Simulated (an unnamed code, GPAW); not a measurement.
# Te2Pt (model structure) sheet: optical absorption

A sheet has no bulk dielectric constant, so the results for Te2Pt (model structure) are given per area. The structure is a model built here, which may or may not match a known phase. The cell is first relaxed with the unnamed code.

Program: GPAW 26.7.0. Level of theory: DFT, PBE, plane-wave PAW (GPAW data sets), scalar-relativistic, RPA, optical limit. Results are calculated unless marked as measured.

## 1. Starting point

The cell holds 3 atoms: 1 Pt and 2 Te. Cell: a = 4.010 Å, b = 4.010 Å, c = 28.893 Å, α = 90.0°, β = 90.0°, γ = 120.0°. All Pd replaced by Pt in a single layer of Te2Pd. Vacuum lies along c. The height across the vacuum is the one that the program set for its solve, not the one typed.

## 2. Relaxation

The structure was built or cut out here, so it is relaxed before any spectrum is computed.

This step: DFT, PBE, plane-wave PAW, default files, scalar-relativistic, relaxation (unnamed code).

input.yaml

```yaml
crystal:
  lattice:
    - [4.0102384325, 2.9e-09, 0.0]
    - [-2.0051192188, 3.4729683564, 0.0]
    - [0.0, 0.0, 18.5631]
  atoms:
    - { symbol: Pt, position: [0.3333333333, 0.6666666667, 0.5] }
    - { symbol: Te, position: [0.0, 0.0, 0.56858834] }
    - { symbol: Te, position: [0.6666666667, 0.3333333333, 0.43141166] }
  periodic: [true, true, false]
kpoints:
  mp_grid: { grid: [7, 7, 1] }
scf:
  occupations: { method: fermi_dirac, width: 0.05 }
hamiltonian:
  xc: pbe
output:
  forces: true
  stress: true
  write_density: true
  write_potential: true
  elf: true
  volumetric_format: npy
relax:
  f_tol: 0.02
  max_steps: 50
  cell: {}
```

Launch:

```
$ dft run input.yaml --threads 1 --pin off --max-ram 4096MiB --backend cpu --events-out ev --progress --plain --runs-dir out
```

Numbers of over 12 decimals in the logs are rounded to 6 here.

Log:

```text
Warning: crystal.periodic: the lattice vector that does not repeat stood 0.000° off the slab's normal, 18.563 Å along it as the deck builds it. The run solves the slab on a vector along the normal, 28.893 Å long, with every atom where it was (on the deck's vector they left 16.02 Å outside them, and the widest stretch free of ions among them is 1.27 Å). A fractional position that the run reports is one of the run's ce [...]
crystal.periodic: the lattice vector that does not repeat stood 0.000° off the slab's normal, 18.563 Å along it as the deck builds it. The run solves the slab on a vector along the normal, 28.893 Å long, with every atom where it was (on the deck's vector they left 16.02 Å outside them, and the widest stretch free of ions among them is 1.27 Å). A fractional position that the run reports is one of the run's cell, which [...]
Engine: dft, aarch64-unknown-linux-gnu
Pseudopotentials: kind: paw
Pseudopotential: Pt, paw, valence charge 18, recommended cutoff 420 eV (normal), Pt.paw
Pseudopotential: Te, paw, valence charge 16, recommended cutoff 420 eV (normal), Te.paw
Functional definition: PBE
  parameter kappa = 0.804
  parameter beta = 0.066725
  exchange = pbe_x(kappa = kappa, mu = beta*pi^2/3)
  correlation = pbe_c(beta = beta)
Crystal: 3 atoms, lattice volume = 402.403 Å³
Basis set: ecut = 420 eV, 7873 PW (Γ), exchange–correlation on 54×54×400 points (8 copies of the dense FFT grid, shifted against one another)
Bands: 30, of which v1, the nominal top of the filled ones, is band 25 counted from 1 (24 counted from 0)
Symmetry: 12 space group operations
Space group: P-3m1 (ITA 164), of the structure as read, at distance tolerance 7.4e-5 Å
k-points: 8 of 49
Non-local potential: Pt, projectors of the file, l = 0: 3, l = 1: 2, l = 2: 2, l = 3: 1
Non-local potential: Te, projectors of the file, l = 0: 2, l = 1: 2, l = 2: 2, l = 3: 2
PAW form: soft (Blöchl's): semilocal exchange-correlation on the pseudo side does not see the compensation charge
PAW one-centre angular grid: Pt, 590 points (default); XC on 64 Gauss nodes
PAW one-centre angular grid: Te, 590 points (default); XC on 64 Gauss nodes
Initial density: superposition of atomic densities (neutral atoms: chi_scale 0, normalization atom), corrected by the library's trained network
Initial wavefunctions: pseudopotential atomic-orbital guess
Functional: x = pbe(κ = 0.804, μ = 0.219515), c = pbe(β = 0.066725)
SCF iter   1: F=—  HF=-26483.850578 eV  |F-HF|=—  |Δ(HF+E_count)|=         —  Δρ=1.34e-3  dr2=8.68e-3  ethr=1.77e-3  ⟨swp⟩=15.1  Hψ=1778  notcnv=0
preconditioner: auto → Resta (q_TF=auto, 1.927 Å⁻¹)  ε∞=2.0  [insulator: Δε(μ)=1.010 eV  Ē_g=8.675 eV  σ=0.050 eV  W_gap=1.00  n_scr=58 (ndim 8)  ℏωp=8.7 eV  f_vac=0.773  D(μ)=0.00/eV (n_scr^D=0)  ε∞_Penn≈2.0  vacuum switching on, ρ_ref=5.5e-3 e/Å³]
SCF iter   2: F=—  HF=-26483.849293 eV  |F-HF|=—  |Δ(HF+E_count)|=   1.28e-3  Δρ=6.63e-4  dr2=3.25e-3  ethr=1.74e-5  ⟨swp⟩=3.8  Hψ=692  notcnv=0  defer=1
SCF iter   3: F=—  HF=-26483.849172 eV  |F-HF|=—  |Δ(HF+E_count)|=   1.21e-4  Δρ=3.78e-4  dr2=5.03e-4  ethr=6.50e-6  ⟨swp⟩=3.2  Hψ=456  notcnv=0  defer=1
SCF iter   4: F=—  HF=-26483.849385 eV  |F-HF|=—  |Δ(HF+E_count)|=   2.13e-4  Δρ=1.39e-4  dr2=4.37e-5  ethr=1.01e-6  ⟨swp⟩=3.0  Hψ=414  notcnv=0  defer=1
SCF iter   5: F=—  HF=-26483.849433 eV  |F-HF|=—  |Δ(HF+E_count)|=   4.77e-5  Δρ=3.95e-5  dr2=5.02e-6  ethr=8.74e-8  ⟨swp⟩=3.1  Hψ=445  notcnv=0  defer=1
SCF iter   6: F=—  HF=-26483.849440 eV  |F-HF|=—  |Δ(HF+E_count)|=   7.52e-6  Δρ=5.00e-6  dr2=1.57e-7  ethr=1.00e-8  ⟨swp⟩=3.5  Hψ=522  notcnv=0  defer=1
SCF iter   7: F=-26483.849440 eV  HF=-26483.849440 eV  |F-HF|=4.14e-9  |Δ(HF+E_count)|=   1.39e-7  Δρ=7.02e-7  dr2=2.28e-9  ethr=2.00e-10  ⟨swp⟩=14.6  Hψ=2194  notcnv=0
SCF 1 converged in 7 iterations: F = -26483.849440 eV  dr2 = 2.28e-9
  greatest PAW one-centre occupation: 1.000 electrons in one spin orbital (limit 2), on the Pt atom at site 0 (counted from 0), in its partial waves of l = 0
relax step   1: F+E_penalty+E_count = -26483.84944020 eV  Δ(F+E_penalty+E_count) = +0.000e0 eV  max|allowed force component| = 1.445e0 eV/Å  Δτ_max = 0.0000 Å  P = +3.974 N/m  Ω = 402.403 Å³  fix = [c, alpha, beta]  reactions: c +0.000 N/m  (7 SCF iters, dr2 threshold 1.00e-7 eV, accepted)
Crystal: 3 atoms, lattice volume = 407.131 Å³
Basis set: ecut = 420 eV, 7993 PW (Γ), exchange–correlation on 54×54×400 points (8 copies of the dense FFT grid, shifted against one another)
Initial density: handed on by an earlier stage of this run
Initial wavefunctions: those handed on with the density
iter 1 solved again at ethr=1.26e-4 eV; its pass at ethr=3.10e-3 eV (dr2=6.30e-2 eV) is discarded
SCF iter   1: F=—  HF=-26483.960615 eV  |F-HF|=—  |Δ(HF+E_count)|=         —  Δρ=4.60e-3  dr2=6.62e-2  ethr=1.26e-4  ⟨swp⟩=2.2  Hψ=1705  notcnv=0
preconditioner: auto → Resta (q_TF=auto, 1.924 Å⁻¹)  ε∞=2.2  [insulator: Δε(μ)=0.661 eV  Ē_g=8.024 eV  σ=0.050 eV  W_gap=1.00  n_scr=58 (ndim 8)  ℏωp=8.6 eV  f_vac=0.758  D(μ)=0.01/eV (n_scr^D=0)  ε∞_Penn≈2.2  vacuum switching on, ρ_ref=4.7e-3 e/Å³]
SCF iter   2: F=—  HF=-26483.953056 eV  |F-HF|=—  |Δ(HF+E_count)|=   7.56e-3  Δρ=2.72e-3  dr2=2.28e-2  ethr=1.26e-4  ⟨swp⟩=4.2  Hψ=555  notcnv=0
SCF iter   3: F=—  HF=-26483.954002 eV  |F-HF|=—  |Δ(HF+E_count)|=   9.45e-4  Δρ=1.71e-3  dr2=1.72e-2  ethr=4.56e-5  ⟨swp⟩=2.5  Hψ=360  notcnv=0
SCF iter   4: F=—  HF=-26483.952049 eV  |F-HF|=—  |Δ(HF+E_count)|=   1.95e-3  Δρ=4.29e-4  dr2=6.81e-4  ethr=3.44e-5  ⟨swp⟩=3.0  Hψ=437  notcnv=0
SCF iter   5: F=—  HF=-26483.952075 eV  |F-HF|=—  |Δ(HF+E_count)|=   2.62e-5  Δρ=1.00e-4  dr2=3.65e-5  ethr=1.36e-6  ⟨swp⟩=3.0  Hψ=395  notcnv=0
SCF iter   6: F=—  HF=-26483.952062 eV  |F-HF|=—  |Δ(HF+E_count)|=   1.34e-5  Δρ=2.31e-5  dr2=2.76e-6  ethr=7.30e-8  ⟨swp⟩=3.4  Hψ=474  notcnv=0
SCF iter   7: F=-26483.952063 eV  HF=-26483.952063 eV  |F-HF|=7.42e-8  |Δ(HF+E_count)|=   1.17e-6  Δρ=4.58e-6  dr2=8.28e-8  ethr=6.00e-10  ⟨swp⟩=13.4  Hψ=2389  notcnv=0
SCF 2 converged in 7 iterations: F = -26483.952063 eV  dr2 = 8.28e-8
relax step   2: F+E_penalty+E_count = -26483.95206294 eV  Δ(F+E_penalty+E_count) = -1.026e-1 eV  max|allowed force component| = 7.995e-1 eV/Å  Δτ_max = 0.1949 Å  P = -2.034 N/m  Ω = 407.131 Å³  energy of the carried Pulay correction = -2.306e-4 eV  fix = [c, alpha, beta]  reactions: c -0.000 N/m  (7 SCF iters, dr2 threshold 3.00e-7 eV, accepted)
Crystal: 3 atoms, lattice volume = 406.112 Å³
Basis set: ecut = 420 eV, 7981 PW (Γ), exchange–correlation on 54×54×400 points (8 copies of the dense FFT grid, shifted against one another)
iter 1 solved again at ethr=2.33e-5 eV; its pass at ethr=3.10e-3 eV (dr2=1.17e-2 eV) is discarded
SCF iter   1: F=—  HF=-26484.023211 eV  |F-HF|=—  |Δ(HF+E_count)|=         —  Δρ=1.82e-3  dr2=9.38e-3  ethr=2.33e-5  ⟨swp⟩=2.4  Hψ=1414  notcnv=0
preconditioner: auto → Resta (q_TF=auto, 1.924 Å⁻¹)  ε∞=2.1  [insulator: Δε(μ)=0.868 eV  Ē_g=8.212 eV  σ=0.050 eV  W_gap=1.00  n_scr=58 (ndim 8)  ℏωp=8.6 eV  f_vac=0.766  D(μ)=0.00/eV (n_scr^D=0)  ε∞_Penn≈2.1  vacuum switching on, ρ_ref=4.9e-3 e/Å³]
SCF iter   2: F=—  HF=-26484.021724 eV  |F-HF|=—  |Δ(HF+E_count)|=   1.49e-3  Δρ=1.02e-3  dr2=2.53e-3  ethr=1.88e-5  ⟨swp⟩=3.2  Hψ=430  notcnv=0
SCF iter   3: F=—  HF=-26484.021777 eV  |F-HF|=—  |Δ(HF+E_count)|=   5.30e-5  Δρ=5.73e-4  dr2=1.80e-3  ethr=5.07e-6  ⟨swp⟩=2.5  Hψ=346  notcnv=0
SCF iter   4: F=—  HF=-26484.021558 eV  |F-HF|=—  |Δ(HF+E_count)|=   2.19e-4  Δρ=1.38e-4  dr2=8.86e-5  ethr=3.60e-6  ⟨swp⟩=2.9  Hψ=363  notcnv=0
SCF iter   5: F=—  HF=-26484.021526 eV  |F-HF|=—  |Δ(HF+E_count)|=   3.18e-5  Δρ=3.52e-5  dr2=3.60e-6  ethr=1.77e-7  ⟨swp⟩=3.2  Hψ=440  notcnv=0
SCF iter   6: F=—  HF=-26484.021528 eV  |F-HF|=—  |Δ(HF+E_count)|=   1.41e-6  Δρ=6.96e-6  dr2=3.36e-7  ethr=7.20e-9  ⟨swp⟩=3.5  Hψ=491  notcnv=0
SCF iter   7: F=-26484.021528 eV  HF=-26484.021528 eV  |F-HF|=9.82e-10  |Δ(HF+E_count)|=   6.63e-8  Δρ=2.05e-6  dr2=2.15e-8  ethr=6.00e-10  ⟨swp⟩=14.6  Hψ=2104  notcnv=0
SCF 3 converged in 7 iterations: F = -26484.021528 eV  dr2 = 2.15e-8
relax step   3: F+E_penalty+E_count = -26484.02152781 eV  Δ(F+E_penalty+E_count) = -6.946e-2 eV  max|allowed force component| = 3.331e-2 eV/Å  Δτ_max = 0.0782 Å  P = -0.184 N/m  Ω = 406.112 Å³  energy of the carried Pulay correction = -1.811e-4 eV  fix = [c, alpha, beta]  reactions: c -0.000 N/m  (7 SCF iters, dr2 threshold 3.00e-7 eV, accepted)
[...]
relax step   4: F+E_penalty+E_count = -26484.02177385 eV  Δ(F+E_penalty+E_count) = -2.460e-4 eV  max|allowed force component| = 4.340e-3 eV/Å  Δτ_max = 0.0018 Å  P = -0.022 N/m  Ω = 405.396 Å³  energy of the carried Pulay correction = -1.463e-4 eV  fix = [c, alpha, beta]  reactions: c -0.000 N/m  (5 SCF iters, dr2 threshold 6.93e-8 eV, accepted)
Initial wavefunctions: pseudopotential atomic-orbital guess (no wavefunctions were taken with the density)
iter 1 solved again at ethr=2.23e-6 eV; its pass at ethr=3.10e-3 eV (dr2=1.12e-3 eV) is discarded
SCF iter   1: F=—  HF=-26484.020291 eV  |F-HF|=—  |Δ(HF+E_count)|=         —  Δρ=5.04e-5  dr2=3.20e-7  ethr=2.23e-6  ⟨swp⟩=5.2  Hψ=2364  notcnv=0
eigensolver tolerance schedule: the retry pair's looser diagonalisation over-reported the residual by 3490.37 of it (diagonalisation noise at an unbounded share of the residual, at the tolerance the schedule requests for it); recorded, not acted on — ethr = c·dr2/N_el stays at c = 1.0e-1
preconditioner: auto → Resta (q_TF=auto, 1.925 Å⁻¹)  ε∞=2.1  [insulator: Δε(μ)=0.875 eV  Ē_g=8.239 eV  σ=0.050 eV  W_gap=1.00  n_scr=58 (ndim 8)  ℏωp=8.7 eV  f_vac=0.766  D(μ)=0.00/eV (n_scr^D=0)  ε∞_Penn≈2.1  vacuum switching on, ρ_ref=4.9e-3 e/Å³]
SCF iter   2: F=—  HF=-26484.021323 eV  |F-HF|=—  |Δ(HF+E_count)|=   1.03e-3  Δρ=2.54e-5  dr2=1.86e-7  ethr=6.40e-10  ⟨swp⟩=5.0  Hψ=811  notcnv=0
SCF iter   3: F=—  HF=-26484.021711 eV  |F-HF|=—  |Δ(HF+E_count)|=   3.87e-4  Δρ=1.29e-5  dr2=1.35e-7  ethr=3.73e-10  ⟨swp⟩=3.6  Hψ=416  notcnv=0
SCF iter   4: F=—  HF=-26484.021877 eV  |F-HF|=—  |Δ(HF+E_count)|=   1.67e-4  Δρ=4.32e-6  dr2=2.87e-9  ethr=2.70e-10  ⟨swp⟩=2.6  Hψ=339  notcnv=0
SCF iter   5: F=—  HF=-26484.021925 eV  |F-HF|=—  |Δ(HF+E_count)|=   4.72e-5  Δρ=1.67e-7  dr2=1.44e-10  ethr=5.75e-12  ⟨swp⟩=4.6  Hψ=508  notcnv=0
SCF iter   6: F=-26484.021925 eV  HF=-26484.021925 eV  |F-HF|=4.07e-9  |Δ(HF+E_count)|=   7.86e-9  Δρ=5.32e-8  dr2=1.18e-11  ethr=1.00e-12  ⟨swp⟩=13.9  Hψ=1906  notcnv=0
SCF 5 converged in 6 iterations: F = -26484.021925 eV  dr2 = 1.18e-11
relax step   5: F+E_penalty+E_count = -26484.02192457 eV  Δ(F+E_penalty+E_count) = -1.507e-4 eV  max|allowed force component| = 4.313e-3 eV/Å  Δτ_max = 0.0000 Å  P = -0.023 N/m  Ω = 405.396 Å³  fix = [c, alpha, beta]  reactions: c -0.000 N/m  stress off target by 2.34e-2 N/m on what of the cell is left free  SCF on the basis re-selected at this cell (its energy is not comparable with the rows above)  (6 SCF iters)
basis re-selected at this cell: Δ(F+E_penalty+E_count) = -1.507e-4 eV, ΔP = -0.002 N/m vs the last step (what re-selecting the basis moved, of the pressure what is left beyond the Pulay correction that the steps carried, after the strain that the cell walked since its last selection, with what the two solves' SCF thresholds leave and, on support functions, any second-order correction that the steps lacked; it is no m [...]
SCF converged after 6 iterations
Free energy (F): -26484.021925 eV
Harris-Foulkes:  -26484.021925 eV  (|F-HF|=4.07e-9)
Internal energy: -26484.021898 eV  (E = F + TS)
E sigma→0 (E₀):  -26484.021911 eV
Entropy (-TS):   -0.000027 eV (-0.009 meV/atom)
Fermi energy:    -4.376891 eV
--- Per-component energies (eV) ---
  E_band       = -1593.716483
  E_kinetic    = 998.417192
  E_local      = -98385.726682  (includes V_loc(G=0)·N_el)
  E_nonlocal   = -421.764012
  E_hartree    = 48887.791997
  E_xc         = -510.145499
  E_vxc        = -510.759119  (∫ρ·V_xc dr)
  E_paw        = -18779.163880  (= ΣΔE_a)
  E_vpaw       = -1049.468014  (= ΣTr[D̂ρ^β])
  E_aug_tail   = -0.000131  (compensation charges beyond the density's cutoff)
  E_ewald      = 41726.569118
  E_smearing   = -0.000027  (= −TS)
  E_closure    = -0.000000  (closes the sum)
  Σ components = -26484.021925   (vs F -26484.021925, Δ=0.00e0)
--- Forces (eV/Å), atoms counted from 1 ---
  atom   1  Pt     0.00000000     0.00000000     0.00000000
  atom   2  Te     0.00000000     0.00000000     0.00431299
  atom   3  Te    -0.00000000    -0.00000000    -0.00431299
  max |Σ_I F_I| component: 5.05e-29 eV/Å
--- 2D stress c σ (N/m, compression-positive) ---
       -0.023447       0.000000      -0.000000
        0.000000      -0.023447       0.000000
       -0.000000       0.000000      -0.000000
  P = ½ c Tr σ = -0.0234 N/m
--- Band table (eV; the first three rows and the last of 8) ---
  k-point 0: bands = [... 21 lower, -6.6548, -5.4080, -4.7842, -4.7842, -2.4506, -2.4506, -0.9748, -0.6939, ... 1 higher]
  k-point 1: bands = [... 21 lower, -7.0463, -5.3808, -5.0918, -4.9922, -3.5745, -2.6922, -0.4635, -0.2571, ... 1 higher]
  k-point 2: bands = [... 21 lower, -7.5255, -6.2950, -5.7286, -5.4188, -3.8210, -2.7963, -1.0977, 0.2707, ... 1 higher]
  k-point 7: bands = [... 21 lower, -7.7488, -7.2075, -6.6204, -6.0851, -3.9095, -3.3731, -0.3463, 1.0845, ... 1 higher]
  the weakly bound empty levels are not read free of the cell's end (no_gap_told)
--- Relaxed structure (4 steps of the walk, 4 accepted, 1 SCFs on fresh bases) ---
  F+E_penalty+E_count = -26484.02192457 eV   max|allowed force component| = 4.313e-3 eV/Å   (the final SCF, on the basis selected at the relaxed cell)
  cell:  # Å, volume = 405.3961 Å³
    - [4.025124, 2.9330906073836462e-9, 0]
    - [-2.012562, 3.485860, 0]
    - [0, 0, 28.892849]
  atoms:
    - { symbol: Pt, position: [0.333333, 0.666667, 0.321240] }
    - { symbol: Te, position: [2.7342098442302216e-18, 1.224976526399656e-18, 0.369286] }
    - { symbol: Te, position: [0.666667, 0.333333, 0.273195] }
```

The job ended after 32 s (1 thread of Arm Neoverse V1, shared host; peak memory 0.55 GiB).

With the open boundary the program solves in a cell lengthened to 28.9 Å along the normal; volumes below are of that cell.

Relaxation path:

```csv
step,energy less that of the first step (eV),largest force component (eV/Å),volume (Å³)
1,0.0000,1.4455,402.40
2,-0.1026,0.7995,407.13
3,-0.1721,0.0333,406.11
4,-0.1723,0.0043,405.40
5*,-0.1725,0.0043,405.40
```

Relaxation steps marked * repeat the geometry before them on a plane-wave basis chosen anew for their cell, so energy and pressure can jump there.

The run keeps the 12 symmetry operations that it works with, so distortions that break them were not tested.

```csv
cell as run,before,after,change
a (Å),4.010,4.025,+0.4 %
b (Å),4.010,4.025,+0.4 %
```

The atoms that moved most (Å, along periodic axes as changes of fractional coordinates times the final cell, across vacuum about the mean position):

```csv
atom,dx,dy,dz,length
Te2,0.000,0.000,0.115,0.115
Te3,0.000,0.000,-0.115,0.115
```

Final coordinates:

```
Pt Te
1.0
     4.02512    0.00000    0.00000
    -2.01256    3.48586    0.00000
     0.00000    0.00000   28.89285
Pt Te
1 2
Direct
  0.33333 0.66667 0.32124
  0.00000 0.00000 0.36929
  0.66667 0.33333 0.27319
```

The relaxation ends with a largest force component of 0.0043 eV/Å.

(Continued in part 2 of 2.)

[Machine, clock and banner lines and Python warnings are left out of the logs.]

[Logs are printed without paths, hosts, clocks, repeated set-up lines and the standing remarks that a program may print on its own settings, such as how far it seeks lower states.]

[Hosts, paths, dates, database ids (printed as entryN), source tags and the programs' standing remarks are cut or masked in the printed files.]
